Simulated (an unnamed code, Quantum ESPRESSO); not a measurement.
## Tellurium (P3_121): zone-centre phonons

Wanted: the vibrations of Tellurium (P3_121) at Γ, by two programs.

Calculated with Quantum ESPRESSO 7.5; DFT LDA, scalar-relativistic, plane waves, GBRV ultrasoft pseudopotentials.

The experiments to compare with:

“Influence of Deposition Method on the Structural and Optical Properties of Ge2Sb2Te5” (2021, pmc:8269865) reports for Te, hexagonal (trigonal), by Raman, 633 nm (bulk reference, 300 K): Raman mode (A1 mode) 120 cm⁻¹ [bulk reference sample; assignment from literature].

The database entry behind the starting cell differs from later determinations by our own check (inner coordinate of an old entry), so it need not match the best structure at ambient conditions.

## Step 1: The starting structure

It takes space group P3_121 (No. 152, trigonal). The conventional cell has a = 4.454 Å, b = 4.454 Å, c = 5.924 Å, α = 90.00°, β = 90.00°, γ = 120.00°. Nearest to Te lie 2 Te at 2.86 Å.

As a file:

```
Te
1.0
     4.45400    0.00000    0.00000
    -2.22700    3.85728    0.00000
     0.00000    0.00000    5.92400
Te
3
Direct
  0.26900 0.00000 0.33333
  0.00000 0.26900 0.66667
  0.73100 0.73100 0.00000
```

## Step 2: A first look

A cheap run with smearing and empty bands tells whether the crystal has a gap, which decides between fixed occupations and smearing later on.

Input file probe.in:

```
 &control
    calculation='scf',
    prefix='x',
    outdir='./tmp',
    pseudo_dir='./pseudo',
    tprnfor=.true.,
    tstress=.true.,
    verbosity='high',
 /
 &system
    ibrav=4,
    celldm(1)=8.41684016,
    celldm(3)=1.33004041,
    nat=3,
    ntyp=1,
    ecutwfc=40.0,
    ecutrho=240.0,
    occupations='smearing',
    smearing='gaussian',
    degauss=0.01,
 /
 &electrons
    conv_thr=1.0d-07,
    mixing_beta=0.7,
    electron_maxstep=100,
 /
ATOMIC_SPECIES
 Te    127.6000  Te.upf
ATOMIC_POSITIONS crystal
 Te     0.269000000   0.000000000   0.333333330
 Te     0.000000000   0.269000000   0.666666670
 Te     0.731000000   0.731000000   0.000000000
K_POINTS automatic
 6 6 4 0 0 0
```

The run is started by

```
> OMP_NUM_THREADS=1 mpirun -n 8 pw.x -nk 8 -in probe.in > probe.out
```

The log of the run:

```text
[banners, grids, parts of the stress and lines that vanish by symmetry left out]
Program PWSCF v.7.5
     bravais-lattice index     =            4
     lattice parameter (alat)  =       8.4168  a.u.
[...]
kinetic-energy cutoff     =      40.0000  Ry
     charge density cutoff     =     240.0000  Ry
     scf convergence threshold =      1.0E-07
[...]
Exchange-correlation= SLA  PZ   NOGX NOGC
                           (   1   1   0   0   0   0   0)
[...]
6 Sym. Ops. (no inversion) found ( 4 have fractional translation)
[...]
(     0          1          0      )
                  (     0          0          1      )
[...]
(  0.0000000  1.0000000  0.0000000 )
                  (  0.0000000  0.0000000  1.0000000 )
[...]
(    -1         -1          0      )       (  0.0000000 )
[...]
(     1          0          0      )
                  (     0          0         -1      )
[...]
(  0.8660254  0.5000000  0.0000000 )
                  (  0.0000000  0.0000000 -1.0000000 )
[...]
number of k points=    24  Gaussian smearing, width (Ry)=  0.0100
[...]
End of self-consistent calculation
[...]
the Fermi energy is     5.8068 ev
!    total energy              =     -79.61820513 Ry
[...]
convergence has been achieved in   5 iterations
[...]
atom    1 type  1   force =     0.00580443    0.00000000    0.00000000
     atom    2 type  1   force =    -0.00290221    0.00502678    0.00000000
     atom    3 type  1   force =    -0.00290221   -0.00502678   -0.00000000
[...]
Total force =     0.010054     Total SCF correction =     0.000145
[...]
total   stress  (Ry/bohr**3)                   (kbar)     P=      -18.88
[...]
XML data file, charge density, pseudopotentials, collected wavefunctions

   JOB DONE.
```

The job ended after 4.7 s (8 MPI ranks of AMD EPYC 7R43, shared host).

Read from the output:

* volume per atom: 33.93 Å³
* pressure: -1.888 GPa
* gap on the k-mesh: 0.1315 eV

A gap of 0.13 eV on this mesh is too small to trust, so smearing is kept; the start stands at -1.9 GPa.

## Step 3: Relaxation

The relaxation runs at a cutoff a fifth above that of the response, since stress converges more slowly with the basis than frequencies do. Forces and stress are brought to rest with tight thresholds.

Input file relax.in:

```
 &control
    calculation='vc-relax',
    prefix='x',
    outdir='./tmp',
    pseudo_dir='./pseudo',
    tprnfor=.true.,
    tstress=.true.,
    forc_conv_thr=2.0d-05,
    etot_conv_thr=1.0d-07,
    nstep=40,
 /
 &system
    ibrav=4,
    celldm(1)=8.41684016,
    celldm(3)=1.33004041,
    nat=3,
    ntyp=1,
    ecutwfc=48,
    ecutrho=288.0,
    occupations='smearing',
    smearing='gaussian',
    degauss=0.002,
 /
 &electrons
    conv_thr=1.0d-11,
    mixing_beta=0.7,
    electron_maxstep=100,
 /
 &ions
 /
 &cell
    press_conv_thr=0.2,
 /
ATOMIC_SPECIES
 Te    127.6000  Te.upf
ATOMIC_POSITIONS crystal
 Te     0.269000000   0.000000000   0.333333330
 Te     0.000000000   0.269000000   0.666666670
 Te     0.731000000   0.731000000   0.000000000
K_POINTS automatic
 9 9 6 0 0 0
```

The run is started by

```
> OMP_NUM_THREADS=1 mpirun -n 8 pw.x -nk 8 -in relax.in > relax.out
```

The log of the run:

```text
[banners, grids, parts of the stress and lines that vanish by symmetry left out]
[banner, memory and clock lines left out]
Program PWSCF v.7.5

[...]
kinetic-energy cutoff     =      48.0000  Ry
     charge density cutoff     =     288.0000  Ry
     scf convergence threshold =      1.0E-11
[...]
energy convergence thresh.=      1.0E-07
     force convergence thresh. =      2.0E-05
     press convergence thresh. =      2.0E-01
     Exchange-correlation= SLA  PZ   NOGX NOGC
                           (   1   1   0   0   0   0   0)
[...]
6 Sym. Ops. (no inversion) found ( 4 have fractional translation)
[...]
number of k points=    62  Gaussian smearing, width (Ry)=  0.0020
[...]
End of self-consistent calculation
[...]
the Fermi energy is     5.7815 ev
!    total energy              =     -79.61858002 Ry
[...]
convergence has been achieved in   8 iterations
[...]
atom    1 type  1   force =     0.00627810   -0.00000000    0.00000000
     atom    2 type  1   force =    -0.00313905    0.00543699    0.00000000
     atom    3 type  1   force =    -0.00313905   -0.00543699   -0.00000000
     Total force =     0.010874     Total SCF correction =     0.000001
[...]
total   stress  (Ry/bohr**3)                   (kbar)     P=      -19.14
[...]
number of bfgs steps    =   0
[...]
CELL_PARAMETERS (alat=  8.41684016)
[...]
ATOMIC_POSITIONS (crystal)
Te               0.2697458975       -0.0000000000        0.3333333300
Te              -0.0000000000        0.2697458975        0.6666666700
Te               0.7302541025        0.7302541025       -0.0000000000
[...]
New effective cutoffs (rho, wfc):  289.83   48.32
[...]
End of self-consistent calculation
[...]
the Fermi energy is     5.9145 ev
!    total energy              =     -79.61949042 Ry
[...]
convergence has been achieved in   6 iterations
[...]
atom    1 type  1   force =     0.00754024   -0.00000000    0.00000000
     atom    2 type  1   force =    -0.00377012    0.00653004   -0.00000000
     atom    3 type  1   force =    -0.00377012   -0.00653004    0.00000000
     Total force =     0.013060     Total SCF correction =     0.000000
[...]
total   stress  (Ry/bohr**3)                   (kbar)     P=      -15.39
[...]
number of bfgs steps    =   1
[...]
WARNING: bfgs curvature condition failed, Theta= 0.944
[...]
CELL_PARAMETERS (alat=  8.41684016)
[...]
ATOMIC_POSITIONS (crystal)
Te               0.2712696464       -0.0000000000        0.3333333300
[...]
New effective cutoffs (rho, wfc):  292.68   48.80
[...]
End of self-consistent calculation
[...]
the Fermi energy is     6.1102 ev
!    total energy              =     -79.62064193 Ry
[...]
convergence has been achieved in   6 iterations
[...]
atom    1 type  1   force =     0.00886319    0.00000000    0.00000000
     atom    2 type  1   force =    -0.00443160    0.00767575   -0.00000000
     atom    3 type  1   force =    -0.00443160   -0.00767575   -0.00000000
     Total force =     0.015352     Total SCF correction =     0.000000
[...]
total   stress  (Ry/bohr**3)                   (kbar)     P=      -10.18
[...]
number of bfgs steps    =   2
[...]
CELL_PARAMETERS (alat=  8.41684016)
[...]
number of bfgs steps    =  11
[...]
the Fermi energy is     6.9142 ev
!    total energy              =     -79.62489940 Ry
[...]
convergence has been achieved in   5 iterations
[...]
Total force =     0.000769     Total SCF correction =     0.000001
[...]
total   stress  (Ry/bohr**3)                   (kbar)     P=       -1.12
[...]
number of bfgs steps    =  12
[...]
the Fermi energy is     6.9211 ev
!    total energy              =     -79.62490295 Ry
[...]
convergence has been achieved in   5 iterations
[...]
Total force =     0.000245     Total SCF correction =     0.000001
[...]
total   stress  (Ry/bohr**3)                   (kbar)     P=       -0.54
[...]
number of bfgs steps    =  13
[...]
New effective cutoffs (rho, wfc):  314.21   52.39
[...]
the Fermi energy is     6.9324 ev
!    total energy              =     -79.62490416 Ry
[...]
convergence has been achieved in   6 iterations
[...]
atom    2 type  1   force =    -0.00000026    0.00000045   -0.00000000
     atom    3 type  1   force =    -0.00000026   -0.00000045    0.00000000
     Total force =     0.000001     Total SCF correction =     0.000000
[...]
total   stress  (Ry/bohr**3)                   (kbar)     P=       -0.02
[...]
number of bfgs steps    =  14
[...]
CELL_PARAMETERS (alat=  8.41684016)
[...]
ATOMIC_POSITIONS (crystal)
[...]
New effective cutoffs (rho, wfc):  314.20   52.39
[...]
End of self-consistent calculation
[...]
the Fermi energy is     6.9332 ev
!    total energy              =     -79.62490416 Ry
[...]
convergence has been achieved in   4 iterations
[...]
atom    1 type  1   force =     0.00000028    0.00000000    0.00000000
     atom    2 type  1   force =    -0.00000014    0.00000025   -0.00000000
     atom    3 type  1   force =    -0.00000014   -0.00000025    0.00000000
     Total force =     0.000000     Total SCF correction =     0.000000
[...]
total   stress  (Ry/bohr**3)                   (kbar)     P=       -0.00
[...]
bfgs converged in  16 scf cycles and  15 bfgs steps
[...]
End of BFGS Geometry Optimization
     Final enthalpy           =     -79.6249041628 Ry
     File ./tmp/x.bfgs deleted, as requested
[...]
CELL_PARAMETERS (alat=  8.41684016)
[...]
ATOMIC_POSITIONS (crystal)
[...]
Te              -0.0000000000        0.2923364880        0.6666666700
Te               0.7076635120        0.7076635120       -0.0000000000
[...]
Final scf calculation at the relaxed structure.
[...]
kinetic-energy cutoff     =      48.0000  Ry
     charge density cutoff     =     288.0000  Ry
     scf convergence threshold =      1.0E-13
[...]
press convergence thresh. =      2.0E-01
     Exchange-correlation= SLA  PZ   NOGX NOGC
                           (   1   1   0   0   0   0   0)
[...]
6 Sym. Ops. (no inversion) found ( 4 have fractional translation)
[...]
number of k points=    62  Gaussian smearing, width (Ry)=  0.0020
[...]
c_bands:  1 eigenvalues not converged
     c_bands:  1 eigenvalues not converged
     c_bands:  1 eigenvalues not converged
[...]
End of self-consistent calculation
[...]
the Fermi energy is     6.9332 ev
!    total energy              =     -79.62489411 Ry
[...]
convergence has been achieved in  11 iterations
[...]
atom    1 type  1   force =     0.00000058   -0.00000000    0.00000000
     atom    2 type  1   force =    -0.00000029    0.00000050   -0.00000000
     atom    3 type  1   force =    -0.00000029   -0.00000050   -0.00000000
     Total force =     0.000001     Total SCF correction =     0.000000
[...]
total   stress  (Ry/bohr**3)                   (kbar)     P=        0.00
[...]
XML data file, charge density, pseudopotentials, collected wavefunctions
```

The job ended after 1.7 min (8 MPI ranks; 13 min of CPU time).

Step by step:

```
step  energy less that of the first step (eV)  largest force (eV/Å)  volume (Å³)
   1                                   0.0000                0.1614       101.78
   2                                  -0.0124                0.1939       100.79
   3                                  -0.0281                0.2279        99.36
   4                                  -0.0460                0.2549        97.34
   5                                  -0.0616                0.2515        94.50
   6                                  -0.0684                0.2048        93.50
   7                                  -0.0782                0.1060        92.85
   8                                  -0.0842                0.0106        93.00
   9                                  -0.0849                0.0161        93.23
  10                                  -0.0851                0.0206        93.30
  11                                  -0.0853                0.0227        93.34
  12                                  -0.0856                0.0218        93.34
  13                                  -0.0860                0.0114        93.27
  14                                  -0.0860                0.0036        93.20
  15                                  -0.0860                0.0000        93.14
  16                                  -0.0860                0.0000        93.13
  17                                  -0.0859                0.0000        93.13
```

```
conventional cell, symmetrised  before  after  change
                         a (Å)   4.454  4.263  -4.3 %
                         b (Å)   4.454  4.263  -4.3 %
                         c (Å)   5.924  5.917  -0.1 %
              volume (Å³/atom)   33.93  31.04  -8.5 %
```

The atoms that moved most (Å, as changes of fractional coordinates times the final cell):

```
atom      dx      dy     dz  length
 Te3  -0.050  -0.086  0.000   0.099
 Te1   0.099   0.000  0.000   0.099
 Te2  -0.050   0.086  0.000   0.099
```

The relaxed structure:

```
CELL_PARAMETERS angstrom
4.26307 0.00000 0.00000
-2.13153 3.69192 0.00000
0.00000 0.00000 5.91746
ATOMIC_POSITIONS crystal
Te 0.29234 0.00000 0.33333
Te 0.00000 0.29234 0.66667
Te 0.70766 0.70766 0.00000
```

The last row of the table of steps is pw.x's closing run on a basis chosen anew for the final cell, so its energy can jump.

Read from the output:

```
volume per atom   : 31.04 Å³
pressure          : 0 GPa
gap on the k-mesh : 0 eV
```

The volume changes by -8.5 % from the cell with which this run began.

## Step 4: Ground state

Perturbation theory inherits every error of the wavefunctions, so the threshold is set near the limit of the arithmetic. Smearing stays on, as the first look found no gap above 0.3 eV.

Input file scf.in:

```
 &control
    calculation='scf',
    prefix='x',
    outdir='./tmp',
    pseudo_dir='./pseudo',
    tprnfor=.true.,
    tstress=.true.,
 /
 &system
    ibrav=4,
    celldm(1)=8.05602961,
    celldm(3)=1.38807575,
    nat=3,
    ntyp=1,
    ecutwfc=40.0,
    ecutrho=240.0,
    occupations='smearing',
    smearing='gaussian',
    degauss=0.002,
 /
 &electrons
    conv_thr=1.0d-12,
    mixing_beta=0.7,
    electron_maxstep=100,
 /
ATOMIC_SPECIES
 Te    127.6000  Te.upf
ATOMIC_POSITIONS crystal
 Te     0.292336488   0.000000000   0.333333333
 Te     0.000000000   0.292336488   0.666666667
 Te     0.707663512   0.707663512   0.000000000
K_POINTS automatic
 10 10 6 0 0 0
```

The run is started by

```
> OMP_NUM_THREADS=1 mpirun -n 8 pw.x -nk 8 -in scf.in > scf.out
```

The log of the run:

```text
[banners, grids, parts of the stress and lines that vanish by symmetry left out]
[banner, memory and clock lines left out]
Program PWSCF v.7.5

[...]
kinetic-energy cutoff     =      40.0000  Ry
     charge density cutoff     =     240.0000  Ry
     scf convergence threshold =      1.0E-12
[...]
Exchange-correlation= SLA  PZ   NOGX NOGC
                           (   1   1   0   0   0   0   0)
[...]
6 Sym. Ops. (no inversion) found ( 4 have fractional translation)
[...]
number of k points=    72  Gaussian smearing, width (Ry)=  0.0020
[...]
End of self-consistent calculation
[...]
the Fermi energy is     6.8982 ev
!    total energy              =     -79.62493083 Ry
[...]
convergence has been achieved in   8 iterations
[...]
atom    1 type  1   force =     0.00005215   -0.00000000    0.00000000
     atom    2 type  1   force =    -0.00002607    0.00004516    0.00000000
     atom    3 type  1   force =    -0.00002607   -0.00004516   -0.00000000
     Total force =     0.000090     Total SCF correction =     0.000001
[...]
total   stress  (Ry/bohr**3)                   (kbar)     P=       -0.04
[...]
XML data file, charge density, pseudopotentials, collected wavefunctions
```

Wall time 8.6 s (8 MPI ranks).

Read from the output:

```
pressure          : -0.004667 GPa
gap on the k-mesh : 0.1736 eV
```

The cell stands at -0.0047 GPa, close enough for phonons.

(Part 1 of 3 ends here.)

[Host names and launcher messages were left out of these logs when they were recorded.]

[Logs are printed without paths, hosts, clocks, repeated set-up lines and the standing remarks that a program may print on its own settings, such as how far it seeks lower states.]

[Hosts, paths, dates, database ids (printed as entryN), source tags and the programs' standing remarks are cut or masked in the printed files.]
